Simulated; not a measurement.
# TiC (Fm-3m): a volume series of phonon spectra

Wanted: mode Grüneisen parameters of TiC and a free-energy fit over volumes.

Experimental results on record:
- heat capacity C_P per formula unit 33.9 J/mol/K near room temperature (given in “High-Throughput Prediction of Finite-Temperature Properties using the Quasi-Harmonic Approximation”, 2016, arXiv:1603.06924)

Calculated with an electronic-structure code; DFT LDA, scalar-relativistic, plane waves, PAW; PAW set soft_1.

The database entry behind the starting cell differs from later determinations by our own check (0.1 to 0.3 % short, probably kX units), so it need not match the best structure at ambient conditions.

## Step 1: Starting point

Symmetry: Fm-3m, No. 225, cubic system. Conventional cell: a = 4.319 Å, b = 4.319 Å, c = 4.319 Å, α = 90.00°, β = 90.00°, γ = 90.00°. Nearest to Ti lie 6 C at 2.16 Å. Nearest to C lie 6 Ti at 2.16 Å. Farther neighbours are not listed.

## Step 2: A first coarse run

Before spending time, one coarse run tells the gap and the pressure of the starting cell.

The input, input.yaml:

```yaml
crystal:
  lattice:
    - [0.0, 2.1593, 2.1593]
    - [2.1593, 0.0, 2.1593]
    - [2.1593, 2.1593, 0.0]
  atoms:
    - { symbol: Ti, position: [0.0, 0.0, 0.0] }
    - { symbol: C, position: [0.5, 0.5, 0.5] }
kpoints:
  mp_grid: { grid: [8, 8, 8] }
hamiltonian:
  xc: lda
  pseudopotentials: { kind: paw, paw: { folder: soft_1 }, xc_functional: pbe }
scf:
  occupations: { method: gaussian, width: 0.1 }
  lower_state_search: "off"
output:
  forces: true
  stress: true
  eigenvalues: true
```

Run with:

```bash
> dft run input.yaml --threads 8 --pin off --max-ram 16384MiB --backend cpu --events-out ev --progress --plain --runs-dir out
```

Numbers of over 12 decimals in the logs are rounded to 6 here.

Output:

```text
Engine: dft, aarch64-unknown-linux-gnu
Pseudopotentials: kind: paw
Pseudopotential: Ti, paw, valence charge 12, recommended cutoff 420 eV (normal), soft_1/Ti.paw
Pseudopotential: C, paw, valence charge 4, recommended cutoff 420 eV (normal), soft_1/C.paw
Functional definition: SPW92
  exchange = slater_x
  correlation = pw_c
Crystal: 2 atoms, lattice volume = 20.136 Å³
Basis set: ecut = 420 eV, 411 PW (Γ)
Bands: 12, of which v1, the nominal top of the filled ones, is band 8 counted from 1 (7 counted from 0)
Symmetry: 48 space group operations
Space group: Fm-3m (ITA 225), of the structure as read, at distance tolerance 2.7e-5 Å
k-points: 29 of 512
Non-local potential: Ti, projectors of the file, l = 0: 3, l = 1: 2, l = 2: 3, l = 3: 1
Non-local potential: C, projectors of the file, l = 0: 2, l = 1: 2, l = 2: 1
PAW form: soft (Blöchl's): semilocal exchange-correlation on the pseudo side does not see the compensation charge
PAW frozen core: Ti, regenerated for the run's functional, and the local potential with it (the file was generated under x = pbe(κ = 0.804, μ = 0.219515), c = pbe(β = 0.066725))
PAW frozen core: C, regenerated for the run's functional, and the local potential with it (the file was generated under x = pbe(κ = 0.804, μ = 0.219515), c = pbe(β = 0.066725))
PAW one-centre angular grid: Ti, 590 points (default); XC on 64 Gauss nodes
PAW one-centre angular grid: C, 110 points (default); XC on 64 Gauss nodes
Initial density: superposition of atomic densities (chi_scale 0.1, normalization cell, long waves kept (reshape's long-wave potential 0.00 eV rms))
Initial wavefunctions: pseudopotential atomic-orbital guess
Functional: x = slater, c = lda
SCF iter   1: F=—  HF=-2696.176338 eV  |F-HF|=—  |Δ(HF+E_count)|=         —  Δρ=1.40e-1  dr2=5.13e0  ethr=3.10e-3  ⟨swp⟩=4.4  Hψ=1720  notcnv=0
preconditioner: auto → none  [insulator: Δε(μ)=0.309 eV  Ē_g=8.989 eV  σ=0.100 eV  W_gap=0.50  n_scr=8 (ndim 8)  ℏωp=23.4 eV  f_vac=0.000  D(μ)=0.26/eV (n_scr^D=0)  ε∞_Penn≈7.8]
SCF iter   2: F=—  HF=-2695.272741 eV  |F-HF|=—  |Δ(HF+E_count)|=   9.04e-1  Δρ=4.82e-2  dr2=5.96e-1  ethr=3.10e-3  ⟨swp⟩=2.5  Hψ=788  notcnv=0  defer=1
SCF iter   3: F=—  HF=-2695.158952 eV  |F-HF|=—  |Δ(HF+E_count)|=   1.14e-1  Δρ=5.61e-3  dr2=2.54e-3  ethr=3.10e-3  ⟨swp⟩=2.2  Hψ=575  notcnv=0  defer=1
SCF iter   4: F=—  HF=-2695.157993 eV  |F-HF|=—  |Δ(HF+E_count)|=   9.58e-4  Δρ=1.49e-3  dr2=1.45e-4  ethr=1.58e-5  ⟨swp⟩=2.3  Hψ=751  notcnv=0  defer=1
SCF iter   5: F=—  HF=-2695.158006 eV  |F-HF|=—  |Δ(HF+E_count)|=   1.27e-5  Δρ=6.55e-4  dr2=3.49e-5  ethr=9.09e-7  ⟨swp⟩=1.0  Hψ=347  notcnv=0  defer=1
SCF iter   6: F=—  HF=-2695.158008 eV  |F-HF|=—  |Δ(HF+E_count)|=   1.99e-6  Δρ=1.59e-4  dr2=2.77e-6  ethr=2.18e-7  ⟨swp⟩=1.0  Hψ=352  notcnv=0  defer=1
SCF iter   7: F=-2695.158007 eV  HF=-2695.158007 eV  |F-HF|=3.84e-8  |Δ(HF+E_count)|=   4.94e-7  Δρ=1.91e-5  dr2=6.09e-8  ethr=6.25e-10  ⟨swp⟩=3.3  Hψ=1271  notcnv=0
the search or the solves at the SCF's close seem to have found levels that the self-consistency loop had missed (the run counts 1). By its estimate they hold under 1e-12 electrons; where the run keeps them, the occupations were computed again with them
SCF 1 converged in 7 iterations: F = -2695.158007 eV  dr2 = 6.09e-8
  greatest PAW one-centre occupation: 0.998 electrons in one spin orbital (limit 2), on the Ti atom at site 0 (counted from 0), in its partial waves of l = 0
SCF converged after 7 iterations
Free energy (F): -2695.158007 eV
Harris-Foulkes:  -2695.158007 eV  (|F-HF|=3.84e-8)
Internal energy: -2695.156172 eV  (E = F + TS)
E sigma→0 (E₀):  -2695.157090 eV
Entropy (-TS):   -0.001836 eV (-0.918 meV/atom)
Fermi energy:    14.414221 eV
--- Per-component energies (eV) ---
  E_band       = -111.286822
  E_kinetic    = 366.222458
  E_local      = -828.866920  (includes V_loc(G=0)·N_el)
  E_nonlocal   = 88.179589
  E_hartree    = 324.554212
  E_xc         = -163.272389
  E_vxc        = -204.700823  (∫ρ·V_xc dr)
  E_paw        = -1084.956223  (= ΣΔE_a)
  E_vpaw       = -181.235870  (= ΣTr[D̂ρ^β])
  E_aug_tail   = -0.000064  (compensation charges beyond the density's cutoff)
  E_ewald      = -1397.405618
  E_core_change = 0.388783  (= ΣΔE_core)
  E_smearing   = -0.001836  (= −TS)
  E_closure    = -0.000000  (closes the sum)
  Σ components = -2695.158007   (vs F -2695.158007, Δ=0.00e0)
--- Forces (eV/Å), atoms counted from 1 ---
  atom   1  Ti    -0.00000000     0.00000000    -0.00000000
  atom   2  C      0.00000000    -0.00000000    -0.00000000
  max |Σ_I F_I| component: 6.11e-30 eV/Å
--- Stress (GPa, compression-positive) ---
      -10.506822      -0.000000       0.000000
       -0.000000     -10.506822      -0.000000
        0.000000      -0.000000     -10.506822
  P = ⅓ Tr σ = -10.5068 GPa (-105.068 kbar)
--- Band table (eV; the first three rows and the last of 29) ---
  k-point 0: bands = [... 4 lower, 2.2032, 15.1038, 15.1038, 15.1038, 16.1713, 16.1713, 16.1713, 16.2070]
  k-point 1: bands = [... 4 lower, 2.5585, 13.8132, 14.1733, 14.1733, 15.5412, 15.5412, 16.7299, 18.2785]
  k-point 2: bands = [... 4 lower, 3.5368, 11.7307, 12.7516, 12.7516, 16.2045, 16.2045, 17.3181, 20.3730]
  k-point 28: bands = [... 4 lower, 5.1209, 11.3255, 11.3255, 11.7502, 17.2565, 17.2565, 17.9932, 19.7220]
```

It took 0.77 s on 8 threads of Arm Neoverse V2, shared host; peak memory 0.27 GiB; 1.6 s of CPU time.

This step gave:

```yaml
pressure: -10.51 GPa
volume_per_atom: 10.07 Å³/atom
gap_on_the_k_mesh: 0 eV
```

The start is under -11 GPa at this level and looks like a metal on this mesh.

## Step 3: A loose first relaxation

The start is far from rest, so a relaxation with loose thresholds first brings it near the minimum.

input.yaml: that of step 2 with these lines changed.

```diff
@@ -20 +20,6 @@
   eigenvalues: true
+relax:
+  adjacent_minimum: "off"
+  f_tol: 0.05
+  max_steps: 80
+  cell: { stress_tol: 0.5 }
```

Output:

```text
[...]
Crystal: 2 atoms, lattice volume = 20.136 Å³
Basis set: ecut = 420 eV, 411 PW (Γ)
Bands: 12, of which v1, the nominal top of the filled ones, is band 8 counted from 1 (7 counted from 0)
Symmetry: 48 space group operations
[...]
k-points: 29 of 512
[...]
SCF iter   1: F=—  HF=-2696.176338 eV  |F-HF|=—  |Δ(HF+E_count)|=         —  Δρ=1.40e-1  dr2=5.13e0  ethr=3.10e-3  ⟨swp⟩=4.4  Hψ=1720  notcnv=0
[...]
SCF iter   7: F=-2695.158007 eV  HF=-2695.158007 eV  |F-HF|=3.82e-8  |Δ(HF+E_count)|=   4.89e-7  Δρ=1.91e-5  dr2=6.06e-8  ethr=6.25e-10  ⟨swp⟩=3.3  Hψ=1263  notcnv=0
[...]
SCF 1 converged in 7 iterations: F = -2695.158007 eV  dr2 = 6.06e-8
[...]
relax step   1: F+E_penalty+E_count = -2695.15800734 eV  Δ(F+E_penalty+E_count) = +0.000e0 eV  max|allowed force component| = 2.340e-29 eV/Å  Δτ_max = 0.0000 Å  P = -10.507 GPa  Ω = 20.136 Å³  (7 SCF iters, dr2 threshold 1.00e-7 eV, accepted)
Crystal: 2 atoms, lattice volume = 19.426 Å³
Basis set: ecut = 420 eV, 339 PW (Γ)
[...]
iter 1 solved again at ethr=1.18e-4 eV; its pass at ethr=3.10e-3 eV (dr2=1.88e-2 eV) is discarded
[...]
SCF iter   6: F=-2695.185641 eV  HF=-2695.185641 eV  |F-HF|=1.77e-11  |Δ(HF+E_count)|=  2.05e-11  Δρ=5.39e-7  dr2=2.00e-11  ethr=5.78e-12  ⟨swp⟩=1.1  Hψ=1036  notcnv=0
SCF 2 converged in 6 iterations: F = -2695.185641 eV  dr2 = 2.00e-11
relax step   2: F+E_penalty+E_count = -2695.18564086 eV  Δ(F+E_penalty+E_count) = -2.763e-2 eV  max|allowed force component| = 3.747e-30 eV/Å  Δτ_max = 0.0000 Å  P = -1.190 GPa  Ω = 19.426 Å³  energy of the carried Pulay correction = +1.083e-3 eV  (6 SCF iters, dr2 threshold 2.00e-7 eV, accepted)
Crystal: 2 atoms, lattice volume = 19.338 Å³
[...]
SCF iter   6: F=-2695.186081 eV  HF=-2695.186081 eV  |F-HF|=0.00e0  |Δ(HF+E_count)|=  1.82e-12  Δρ=5.73e-8  dr2=4.38e-13  ethr=1.00e-12  ⟨swp⟩=1.0  Hψ=813  notcnv=0
SCF 3 converged in 6 iterations: F = -2695.186081 eV  dr2 = 4.38e-13
relax step   3: F+E_penalty+E_count = -2695.18608123 eV  Δ(F+E_penalty+E_count) = -4.404e-4 eV  max|allowed force component| = 1.676e-30 eV/Å  Δτ_max = 0.0000 Å  P = +0.074 GPa  Ω = 19.338 Å³  energy of the carried Pulay correction = +1.219e-3 eV  (6 SCF iters, dr2 threshold 2.00e-7 eV, accepted)
[...]
SCF iter   6: F=-2695.185085 eV  HF=-2695.185085 eV  |F-HF|=4.55e-13  |Δ(HF+E_count)|=  4.55e-13  Δρ=8.04e-9  dr2=1.16e-14  ethr=1.00e-12  ⟨swp⟩=1.0  Hψ=812  notcnv=0
SCF 4 converged in 6 iterations: F = -2695.185085 eV  dr2 = 1.16e-14
relax step   4: F+E_penalty+E_count = -2695.18508529 eV  Δ(F+E_penalty+E_count) = +9.959e-4 eV  max|allowed force component| = 1.939e-30 eV/Å  Δτ_max = 0.0000 Å  P = -0.000 GPa  Ω = 19.338 Å³  stress off target by 7.71e-5 GPa  SCF on the basis re-selected at this cell (its energy is not comparable with the rows above)  (6 SCF iters)
basis re-selected at this cell: Δ(F+E_penalty+E_count) = +9.959e-4 eV, ΔP = -0.074 GPa vs the last step (what re-selecting the basis moved, of the pressure what is left beyond the Pulay correction that the steps carried, after the strain that the cell walked since its last selection, with what the two solves' SCF thresholds leave and, on support functions, any second-order correction that the steps lacked; it is no m [...]
SCF converged after 6 iterations
Free energy (F): -2695.185085 eV
[...]
Internal energy: -2695.183365 eV  (E = F + TS)
E sigma→0 (E₀):  -2695.184225 eV
Entropy (-TS):   -0.001720 eV (-0.860 meV/atom)
Fermi energy:    15.120758 eV
[...]
--- Stress (GPa, compression-positive) ---
       -0.000077      -0.000000      -0.000000
       -0.000000      -0.000077      -0.000000
       -0.000000      -0.000000      -0.000077
  P = ⅓ Tr σ = -0.0001 GPa (-0.001 kbar)
--- Band table (eV; the first three rows and the last of 29) ---
  k-point 0: bands = [... 4 lower, 2.7278, 15.8213, 15.8213, 15.8213, 16.9301, 16.9301, 16.9301, 16.9990]
  k-point 1: bands = [... 4 lower, 3.1012, 14.4853, 14.8550, 14.8550, 16.2857, 16.2857, 17.5323, 19.1506]
  k-point 2: bands = [... 4 lower, 4.1261, 12.3564, 13.3727, 13.3727, 16.9907, 16.9907, 18.1658, 21.3495]
  k-point 28: bands = [... 4 lower, 5.7158, 11.9572, 11.9572, 12.3598, 18.1009, 18.1009, 18.9028, 20.7490]
--- Relaxed structure (3 steps of the walk, 3 accepted, 1 SCFs on fresh bases) ---
  F+E_penalty+E_count = -2695.18508529 eV   max|allowed force component| = 1.939e-30 eV/Å   (the final SCF, on the basis selected at the relaxed cell)
  cell:  # Å, volume = 19.3384 Å³
    - [0, 2.130413, 2.130413]
    - [2.130413, 0, 2.130413]
    - [2.130413, 2.130413, 0]
  atoms:
    - { symbol: Ti, position: [0, 0, 0] }
    - { symbol: C, position: [0.5, 0.5, 0.5] }
```

Wall time 0.8 s (8 threads); peak memory 0.28 GiB.

Relaxation path:

| step | energy less that of the first step (eV) | largest force component (eV/Å) | pressure (GPa) | volume (Å³) |
| --- | --- | --- | --- | --- |
| 1 | 0.0000 | 0.0000 | -10.51 | 20.14 |
| 2 | -0.0276 | 0.0000 | -1.19 | 19.43 |
| 3 | -0.0281 | 0.0000 | 0.07 | 19.34 |
| 4* | -0.0271 | 0.0000 | 0.00 | 19.34 |

Relaxation steps marked * repeat the geometry before them on a plane-wave basis chosen anew for their cell, so energy and pressure can jump there.

Forces are held to the 48 operations that the run works with; a distortion that breaks them can't arise in this run.

| conventional cell, symmetrised | before | after | change |
| --- | --- | --- | --- |
| a (Å) | 4.319 | 4.261 | -1.3 % |
| b (Å) | 4.319 | 4.261 | -1.3 % |
| c (Å) | 4.319 | 4.261 | -1.3 % |
| volume (Å³/atom) | 10.07 | 9.67 | -4.0 % |

Final coordinates:

```cif
data_structure
_symmetry_space_group_name_H-M 'P 1'
_symmetry_Int_Tables_number 1
_cell_length_a 3.0129
_cell_length_b 3.0129
_cell_length_c 3.0129
_cell_angle_alpha 60.000
_cell_angle_beta 60.000
_cell_angle_gamma 60.000
_cell_volume 19.34
loop_
_atom_site_label
_atom_site_type_symbol
_atom_site_fract_x
_atom_site_fract_y
_atom_site_fract_z
_atom_site_occupancy
Ti1 Ti 0.00000 0.00000 0.00000 1
C2 C 0.50000 0.50000 0.50000 1
```

Numbers from this step:

| Quantity | Value |
| --- | --- |
| pressure | -7.71e-5 GPa |
| volume per atom | 9.669 Å³/atom |

The relaxation ends with a pressure of 0.00 GPa.

## Step 4: Relaxation

Phonons are second derivatives about a minimum, so cell and atoms are relaxed first, inside the symmetry of the start.

input.yaml, the sections that differ from step 3:

```yaml
crystal:
  lattice:
    - [0.0, 2.1304133859, 2.1304133859]
    - [2.1304133859, 0.0, 2.1304133859]
    - [2.1304133859, 2.1304133859, 0.0]
  atoms:
    - { symbol: Ti, position: [0.0, 0.0, 0.0] }
    - { symbol: C, position: [0.5, 0.5, 0.5] }
kpoints:
  mp_grid: { grid: [16, 16, 16] }
output:
  forces: true
  stress: true
  eigenvalues: true
  write_density: true
  write_potential: true
  elf: true
  volumetric_format: npy
relax:
  adjacent_minimum: "off"
  f_tol: 0.005
  max_steps: 80
  cell: { stress_tol: 0.05 }
# hamiltonian, scf: as in step 3
```

Output:

```text
[...]
Crystal: 2 atoms, lattice volume = 19.338 Å³
Basis set: ecut = 420 eV, 339 PW (Γ)
Bands: 12, of which v1, the nominal top of the filled ones, is band 8 counted from 1 (7 counted from 0)
Symmetry: 48 space group operations
[...]
k-points: 145 of 4096
[...]
SCF iter   1: F=—  HF=-2696.233918 eV  |F-HF|=—  |Δ(HF+E_count)|=         —  Δρ=1.44e-1  dr2=5.13e0  ethr=3.10e-3  ⟨swp⟩=4.4  Hψ=8635  notcnv=0
[...]
SCF iter   7: F=-2695.187017 eV  HF=-2695.187017 eV  |F-HF|=6.65e-10  |Δ(HF+E_count)|=  6.17e-10  Δρ=2.28e-6  dr2=8.43e-10  ethr=4.84e-10  ⟨swp⟩=5.2  Hψ=8290  notcnv=0
SCF 1 converged in 7 iterations: F = -2695.187017 eV  dr2 = 8.43e-10
[...]
relax step   1: F+E_penalty+E_count = -2695.18701674 eV  Δ(F+E_penalty+E_count) = +0.000e0 eV  max|allowed force component| = 2.432e-30 eV/Å  Δτ_max = 0.0000 Å  P = -0.010 GPa  Ω = 19.338 Å³  (7 SCF iters, dr2 threshold 1.00e-7 eV, accepted)
[...]
SCF iter   7: F=-2695.187017 eV  HF=-2695.187017 eV  |F-HF|=0.00e0  |Δ(HF+E_count)|=  4.55e-13  Δρ=2.83e-10  dr2=1.79e-17  ethr=1.00e-12  ⟨swp⟩=1.6  Hψ=4213  notcnv=0
SCF 2 converged in 7 iterations: F = -2695.187017 eV  dr2 = 1.79e-17
relax step   2: F+E_penalty+E_count = -2695.18701674 eV  Δ(F+E_penalty+E_count) = -4.547e-10 eV  max|allowed force component| = 4.503e-30 eV/Å  Δτ_max = 0.0000 Å  P = -0.010 GPa  Ω = 19.338 Å³  stress off target by 9.55e-3 GPa  SCF on the basis re-selected at this cell (its energy is not comparable with the rows above)  (7 SCF iters)
basis re-selected at this cell: Δ(F+E_penalty+E_count) = -4.547e-10 eV, ΔP = -0.000 GPa vs the last step (what re-selecting the basis moved, of the pressure what is left beyond the Pulay correction that the steps carried, after the strain that the cell walked since its last selection, with what the two solves' SCF thresholds leave and, on support functions, any second-order correction that the steps lacked; it is no  [...]
SCF converged after 7 iterations
Free energy (F): -2695.187017 eV
[...]
Internal energy: -2695.185172 eV  (E = F + TS)
E sigma→0 (E₀):  -2695.186094 eV
Entropy (-TS):   -0.001845 eV (-0.923 meV/atom)
Fermi energy:    15.154882 eV
[...]
--- Stress (GPa, compression-positive) ---
       -0.009553      -0.000000       0.000000
        0.000000      -0.009553      -0.000000
       -0.000000      -0.000000      -0.009553
  P = ⅓ Tr σ = -0.0096 GPa (-0.096 kbar)
--- Band table (eV; the first three rows and the last of 145) ---
  k-point 0: bands = [... 4 lower, 2.7258, 15.8221, 15.8221, 15.8221, 16.9265, 16.9265, 16.9265, 16.9994]
  k-point 1: bands = [... 4 lower, 2.8208, 15.3749, 15.6344, 15.6344, 16.2257, 16.2257, 17.1742, 18.0257]
  k-point 2: bands = [... 4 lower, 3.0992, 14.4844, 14.8536, 14.8536, 16.2862, 16.2862, 17.5306, 19.1490]
  k-point 144: bands = [... 4 lower, 5.7131, 11.9561, 11.9561, 12.3580, 18.1006, 18.1006, 18.9039, 20.7488]
--- Relaxed structure (1 steps of the walk, 1 accepted, 1 SCFs on fresh bases) ---
[...]
cell:  # Å, volume = 19.3384 Å³
    - [0.0, 2.1304133859, 2.1304133859]
    - [2.1304133859, 0.0, 2.1304133859]
    - [2.1304133859, 2.1304133859, 0.0]
  atoms:
    - { symbol: Ti, position: [0.0, 0.0, 0.0] }
    - { symbol: C, position: [0.5, 0.5, 0.5] }
```

It took 1 s on 8 threads; peak memory 0.34 GiB.

Little changed from the start: no atom moved by 0.005 Å and no cell edge by 0.1 %.

Numbers from this step:

```yaml
pressure: -0.009553 GPa
```

ELF in the ac plane of the conventional cell at fractional y = 0.000, with atoms of Ti and C within 0.2 Å of it. It is the smooth field of the valence electrons, not physical close to the nuclei.

Values, 14 rows by 14 columns, each cell a mean:
```
0.68 0.72 0.50 0.28 0.60 0.72 0.40 0.27 0.59 0.73 0.43 0.33 0.64 0.70
0.69 0.56 0.26 0.22 0.57 0.76 0.72 0.69 0.76 0.71 0.39 0.19 0.41 0.64
0.37 0.25 0.14 0.21 0.42 0.57 0.60 0.61 0.59 0.51 0.30 0.15 0.19 0.33
0.44 0.41 0.36 0.27 0.21 0.22 0.28 0.32 0.26 0.20 0.21 0.30 0.39 0.43
0.72 0.73 0.65 0.36 0.14 0.26 0.50 0.56 0.41 0.19 0.20 0.51 0.71 0.73
0.49 0.67 0.73 0.41 0.25 0.56 0.72 0.72 0.67 0.41 0.26 0.59 0.76 0.59
0.10 0.49 0.72 0.44 0.37 0.69 0.68 0.61 0.72 0.56 0.32 0.61 0.69 0.27
0.27 0.59 0.73 0.43 0.33 0.64 0.70 0.68 0.72 0.50 0.28 0.60 0.72 0.40
0.69 0.76 0.71 0.39 0.19 0.41 0.64 0.69 0.56 0.26 0.22 0.57 0.76 0.72
0.61 0.59 0.51 0.30 0.15 0.19 0.33 0.37 0.25 0.14 0.21 0.42 0.57 0.60
0.32 0.26 0.20 0.21 0.30 0.39 0.43 0.44 0.41 0.36 0.27 0.21 0.22 0.28
0.56 0.41 0.19 0.20 0.51 0.71 0.73 0.72 0.73 0.65 0.36 0.14 0.26 0.50
0.72 0.67 0.41 0.26 0.59 0.76 0.59 0.49 0.67 0.73 0.41 0.25 0.56 0.72
0.61 0.72 0.56 0.32 0.61 0.69 0.27 0.10 0.49 0.72 0.44 0.37 0.69 0.68
```
Columns run along a (4.3 Å), rows up along c (4.3 Å), edges of the conventional cell, whose origin can differ from the input's. Atoms in or near the plane, at fractional coordinates: Ti at (0.00, 0.00), Ti at (0.50, 0.50), C at (0.50, 0.00), C at (0.00, 0.50).

Electrostatic potential energy in the ac plane of the conventional cell at fractional y = 0.000, with atoms of Ti and C within 0.2 Å of it. With pseudopotentials it is smooth inside the atoms' cores, unlike the true potential.

Ten even steps from '0' (-40 eV) to '9' (15 eV), each cell a mean:
```
22489500279632
33699854699853
67899998999986
89999987899999
78998644579997
14897322258962
01786322247840
02796322248950
46998533369985
89999866789999
78999998999998
45799977899864
22589621489732
22478400178632
```
Columns run along a (4.3 Å; values clipped at the 3rd and 97th percentile), rows up along c (4.3 Å), edges of the conventional cell, whose origin can differ from the input's. Atoms in or near the plane, at fractional coordinates: Ti at (0.00, 0.00), Ti at (0.50, 0.50), C at (0.50, 0.00), C at (0.00, 0.50).

Valence density in the ac plane of the conventional cell at fractional y = 0.000, with atoms of Ti and C within 0.2 Å of it. It is the smooth field of the valence electrons, not physical close to the nuclei.

Ten even steps from '0' (0 e/Å³) to '9' (11 e/Å³), each cell a mean:
```
85100011100037
32000000000013
00000000000000
00000000000000
00000011100000
10000256310001
11000389610001
11000378510001
00000133200000
00000000000000
00000000000000
11000000000001
63100011000025
96100011100038
```
Columns run along a (4.3 Å), rows up along c (4.3 Å), edges of the conventional cell, whose origin can differ from the input's. Atoms in or near the plane, at fractional coordinates: Ti at (0.00, 0.00), Ti at (0.50, 0.50), C at (0.50, 0.00), C at (0.00, 0.50).

(Part 1 of 4 ends here.)

[Logs are printed without paths, hosts, clocks, repeated set-up lines and the standing remarks that a program may print on its own settings, such as how far it seeks lower states.]

[Hosts, paths, dates, database ids (printed as entryN), source tags and the programs' standing remarks are cut or masked in the printed files.]

[A step with changed settings may run another functional than the one named; its input shows which.]

[Of the runs on displaced cells, only some may be shown.]
